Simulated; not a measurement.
# CdSe (P6_3mc): the host for defect calculations

Aim: the runs on the perfect crystal CdSe (P6_3mc) that a defect calculation needs first.

Method: plane-wave PAW DFT, r2SCAN; relaxation of the host's cell and atoms; PAW set soft_1, in the first sound run; inputs show where later runs differ.

This is a report of a sequence of runs, with most program output left out.

### Step 1. Starting point

Symmetry: P6_3mc, No. 186, hexagonal system. Conventional cell: a = 4.300 Å, b = 4.300 Å, c = 7.000 Å, α = 90.00°, β = 90.00°, γ = 120.00°. Nearest to Cd lie 4 Se at 2.63 Å. Se has 4 Cd at 2.63 Å nearest. Farther neighbours and most contacts between anions are not listed.

### Step 2. Host cell relaxation

Lattice and positions are set free, within the symmetry that the program keeps.

cell/input.yaml reads:

```yaml
crystal:
  lattice:
    - [4.3, 0.0, 0.0]
    - [-2.15, 3.7239092, 0.0]
    - [0.0, 0.0, 7.0]
  atoms:
    - { symbol: Cd, position: [0.333333, 0.666667, 0.0] }
    - { symbol: Cd, position: [0.666667, 0.333333, 0.5] }
    - { symbol: Se, position: [0.333333, 0.666667, 0.376] }
    - { symbol: Se, position: [0.666667, 0.333333, 0.876] }
basis:
  ecutwfc: 500
  xc_grid: 2
hamiltonian:
  xc: r2scan
  pseudopotentials: { kind: paw, paw: { folder: soft_1 } }
kpoints:
  mp_grid: { grid: [8, 8, 4] }
scf:
  occupations: { method: fixed }
  max_iter: 100
relax:
  f_tol: 0.005
  max_steps: 60
  cell: {}
output:
  forces: true
  stress: true
checkpoint:
  write: "../cell.run"
  compress: false
  write_wavefunctions: false
  write_every: 100000
```

On the command line:

```console
dft run input.yaml --threads 32 --pin off --max-ram 56524MiB --backend cuda --events-out ev --progress --plain --runs-dir out --max-vram 78GiB
```

Wall time 2.9 s (1 × NVIDIA GB200 with 32 threads of Arm Neoverse V2, shared host); peak memory 1.1 GiB; 9.7 s of CPU time.

Step by step:

```
step  energy less that of the first step (eV)  largest force component (eV/Å)  pressure (GPa)  volume (Å³)
   1                                   0.0000                          0.0087            1.63       112.09
   2                                  -0.0124                          0.0010           -0.61       116.88
   3                                  -0.0156                          0.0006           -0.03       115.53
  4*                                  -0.0168                          0.0006           -0.03       115.53
```

Relaxation steps marked * repeat the geometry before them on a plane-wave basis chosen anew for their cell, so energy and pressure can jump there.

```
conventional cell, symmetrised  before  after  change
                         a (Å)   4.300  4.341  +1.0 %
                         b (Å)   4.300  4.341  +1.0 %
                         c (Å)   7.000  7.080  +1.1 %
              volume (Å³/atom)   28.02  28.88  +3.1 %
```

The relaxed structure:

```xyz
4
Lattice="4.3409 0.0000 0.0000 -2.1704 3.7593 0.0000 0.0000 0.0000 7.0797" Properties=species:S:1:pos:R:3 pbc="T T T"
Cd    0.0000    2.5062    0.0004
Cd    2.1704    1.2531    3.5402
Se    0.0000    2.5062    2.6615
Se    2.1704    1.2531    6.2014
```

This step gave:

* pressure: -0.03080 GPa

The relaxation ends with a largest force component of 5.9e-4 eV/Å and a pressure of -0.03 GPa.

### Step 3. Dielectric tensors of the host

The response to a uniform electric field gives the electronic dielectric tensor.

This step: plane-wave PAW DFPT, PBEsol; dielectric tensors, Born charges and zone-centre modes of the host; PAW set soft_1.

eps/input.yaml reads:

```yaml
crystal:
  lattice:
    - [4.3408983867, 0.0, 0.0]
    - [-2.1704491933, 3.7593282781, 0.0]
    - [0.0, 0.0, 7.0796634709]
  atoms:
    - { symbol: Cd, position: [0.3333333333, 0.6666666667, 5.72239e-05] }
    - { symbol: Cd, position: [0.6666666667, 0.3333333333, 0.5000572239] }
    - { symbol: Se, position: [0.3333333333, 0.6666666667, 0.3759427761] }
    - { symbol: Se, position: [0.6666666667, 0.3333333333, 0.8759427761] }
basis:
  ecutwfc: 420
hamiltonian:
  xc: pbesol
  pseudopotentials: { kind: paw, paw: { folder: soft_1 }, xc_functional: pbe }
kpoints:
  mp_grid: { grid: [6, 6, 4] }
scf:
  occupations: { method: fixed }
  max_iter: 100
phonons:
  method: dfpt
  dielectric: true
  rigid_motions: translations
```

It took 16 s on 1 × NVIDIA GB200 with 32 threads; peak memory 5.3 GiB; 2.6 min of CPU time.

Electronic dielectric tensor:

```
8.02 0.00 0.00
0.00 8.02 0.00
0.00 0.00 8.09
```

Static dielectric tensor:

```
11.43  0.00  0.00
 0.00 11.43  0.00
 0.00  0.00 12.09
```

The principal values of the electronic dielectric tensor are 8.02, 8.02 and 8.09. The principal values of the static dielectric tensor are 11.43, 11.43 and 12.09.

### Step 4. Primitive cell on a dense mesh

A dense mesh gives the host's converged energy, against which the supercell's sampling is tested.

This step: plane-wave PAW DFT, r2SCAN; single point of the host's primitive cell on a dense mesh; PAW set soft_1.

dense/input.yaml reads:

```yaml
crystal:
  lattice:
    - [4.3408983867, 0.0, 0.0]
    - [-2.1704491933, 3.7593282781, 0.0]
    - [0.0, 0.0, 7.0796634709]
  atoms:
    - { symbol: Cd, position: [0.3333333333, 0.6666666667, 5.72239e-05] }
    - { symbol: Cd, position: [0.6666666667, 0.3333333333, 0.5000572239] }
    - { symbol: Se, position: [0.3333333333, 0.6666666667, 0.3759427761] }
    - { symbol: Se, position: [0.6666666667, 0.3333333333, 0.8759427761] }
basis:
  ecutwfc: 500
  xc_grid: 2
hamiltonian:
  xc: r2scan
  pseudopotentials: { kind: paw, paw: { folder: soft_1 } }
kpoints:
  mp_grid: { grid: [8, 8, 4] }
scf:
  occupations: { method: fermi_dirac, width: 0.01 }
  max_iter: 80
```

The job ended after 1.5 s (1 × NVIDIA GB200 with 32 threads; peak memory 1.1 GiB; 2.6 s of CPU time).

### Step 5. Self-consistent run

This step: plane-wave PAW DFT, r2SCAN; single point of the defect-free supercell, a test of its k-points; PAW set soft_1.

System of this step: CdSe (P6_3mc). The cell holds 72 atoms: 36 Cd and 36 Se. Its edges and angles: a = 13.023 Å, b = 13.023 Å, c = 14.159 Å, α = 90.0°, β = 90.0°, γ = 120.0°.

pristine.sampling/input.yaml reads:

```yaml
crystal:
  lattice:
    - [13.02269516, 0.0, 0.0]
    - [-6.51134758, 11.2779848343, 0.0]
    - [0.0, 0.0, 14.1593269417]
  atoms:
    - { symbol: Cd, position: [0.1111111111, 0.2222222222, 2.8612e-05] }
    - { symbol: Cd, position: [0.2222222222, 0.1111111111, 0.250028612] }
    - { symbol: Se, position: [0.1111111111, 0.2222222222, 0.187971388] }
    - { symbol: Se, position: [0.2222222222, 0.1111111111, 0.437971388] }
    - { symbol: Cd, position: [0.1111111111, 0.2222222222, 0.500028612] }
    - { symbol: Cd, position: [0.2222222222, 0.1111111111, 0.7500286119] }
    - { symbol: Se, position: [0.1111111111, 0.2222222222, 0.687971388] }
    - { symbol: Se, position: [0.2222222222, 0.1111111111, 0.937971388] }
[... 60 atom lines left out ...]
    - { symbol: Cd, position: [0.7777777778, 0.8888888889, 0.500028612] }
    - { symbol: Cd, position: [0.8888888889, 0.7777777778, 0.7500286119] }
    - { symbol: Se, position: [0.7777777778, 0.8888888889, 0.687971388] }
    - { symbol: Se, position: [0.8888888889, 0.7777777778, 0.937971388] }
basis:
  ecutwfc: 500
  xc_grid: 2
hamiltonian:
  xc: r2scan
  pseudopotentials: { kind: paw, paw: { folder: soft_1 } }
kpoints:
  mp_grid: { grid: [1, 1, 1], shift: [0.25, 0.25, 0.25] }
scf:
  occupations: { method: fermi_dirac, width: 0.01 }
  max_iter: 80
```

It took 2.2 s on 1 × NVIDIA GB200 with 32 threads; peak memory 1.6 GiB.

Numbers from this step:

| Quantity | Value |
| --- | --- |
| energy over dense mesh | -0.01374 eV/atom |

### Step 6. Defect free supercell relaxed from its symmetric sites

This cell, the one that will hold the defects, is built from the relaxed host. Its coarser k-points can move the atoms a little, so it is relaxed from the symmetric sites, as the reference for the test of stability.

This step: plane-wave PAW DFT, r2SCAN; relaxation of the defect-free supercell from its symmetric sites; PAW set soft_1.

pristine.symmetric/input.yaml, as its differences from pristine.sampling/input.yaml of step 5:

```diff
@@ -89 +89,12 @@
   max_iter: 80
+output:
+  forces: true
+relax:
+  f_tol: 0.01
+  max_steps: 60
+  escape_saddle: false
+checkpoint:
+  write: "../pristine.symmetric.run"
+  compress: false
+  write_wavefunctions: false
+  write_every: 100000
```

It took 4.2 s on 1 × NVIDIA GB200 with 32 threads; peak memory 1.7 GiB; 10 s of CPU time.

Step by step:

```
step  energy less that of the first step (eV)  largest force component (eV/Å)
   1                                   0.0000                          0.0176
   2                                  -0.0034                          0.0026
```

From the first step to the last the energy fell by 0.003 eV, and the largest move was 0.008 Å (Cd61 and 34 other atoms alike).

### Step 7. Defect free supercell relaxed from displaced atoms

This step: plane-wave PAW DFT, r2SCAN; relaxation of the defect-free supercell from random displacements, a test of the host's stability; PAW set soft_1.

pristine.rattled/input.yaml, as its differences from pristine.symmetric/input.yaml of step 6:

```diff
@@ -93,6 +93,6 @@
   f_tol: 0.01
-  max_steps: 60
-  escape_saddle: false
+  max_steps: 120
+  random_displacement: { amplitude: 0.08, seed: 2014 }
 checkpoint:
-  write: "../pristine.symmetric.run"
+  write: "../pristine.rattled.run"
   compress: false
```

Elapsed: 8.2 s, on 1 × NVIDIA GB200 with 32 threads; peak memory 1.6 GiB; 19 s of CPU time.

Relaxation path:

```
step  energy less that of the first step (eV)  largest force component (eV/Å)
   1                                   0.0000                          1.0198
   2                                  -0.7511                          1.0501
   3                                  -1.4274                          0.0240
   4                                  -1.4274                          0.0236
   5                                  -1.4291                          0.0052
```

The atoms that moved most (Å, from the sites as typed, ahead of the random displacement, the mean shift of all atoms taken out):

```
atom      dx      dy      dz  length
Cd22   0.012  -0.004  -0.002   0.013
 Cd1  -0.011   0.006   0.000   0.013
Cd65  -0.011   0.006  -0.002   0.013
Cd38   0.011  -0.005  -0.003   0.013
Cd46   0.011  -0.006  -0.002   0.013
Cd17  -0.011   0.005  -0.003   0.013
Cd30   0.011  -0.005  -0.002   0.012
 Cd9  -0.011   0.006  -0.002   0.012
```

The relaxation ends 20 meV an atom lower than the displaced start, with a largest force component of 0.0052 eV/Å.

### Step 8. Summary of results

| Item | Value |
| --- | --- |
| primitive cell vectors, lengths | 4.341, 4.341, 7.080 Å |
| electronic dielectric constant | principal values (8.02, 8.02, 8.09) |
| static dielectric constant | principal values (11.43, 11.43, 12.09) |
| gap on the k-mesh of the response run (PBEsol) | 0.48 eV |
| supercell relaxed in its symmetry less the displaced and relaxed one | 0.000 eV |
| energy an atom at one point at (¼, ¼, ¼) less that on the dense mesh | -0.014 eV |

What this shows: Step 7: The energy fell by 1.429 eV from the randomly displaced start; against the sites as typed, Cd22 ends farthest off, by 0.01 Å, once the mean shift is taken out. The displaced cell ends within 0.01 eV of the symmetric one relaxed in its symmetry, so no lower structure shows in this supercell. The k-mesh can miss the band edges, so this gap is an upper bound at this level. All at zero temperature.

[Logs are printed without paths, hosts, clocks, repeated set-up lines and the standing remarks that a program may print on its own settings, such as how far it seeks lower states.]

[Hosts, paths, dates, database ids (printed as entryN), source tags and the programs' standing remarks are cut or masked in the printed files.]

[Runs of the host that timed out are not shown.]

[For some hosts the program warned that the k-mesh of the response run may be too coarse for force constants and the static dielectric constant; such warnings are not always shown.]

[The program warned that the k-mesh of a response run behind this text may be too coarse: force constants, and the static dielectric constant and all else formed from them, are not shown converged.]
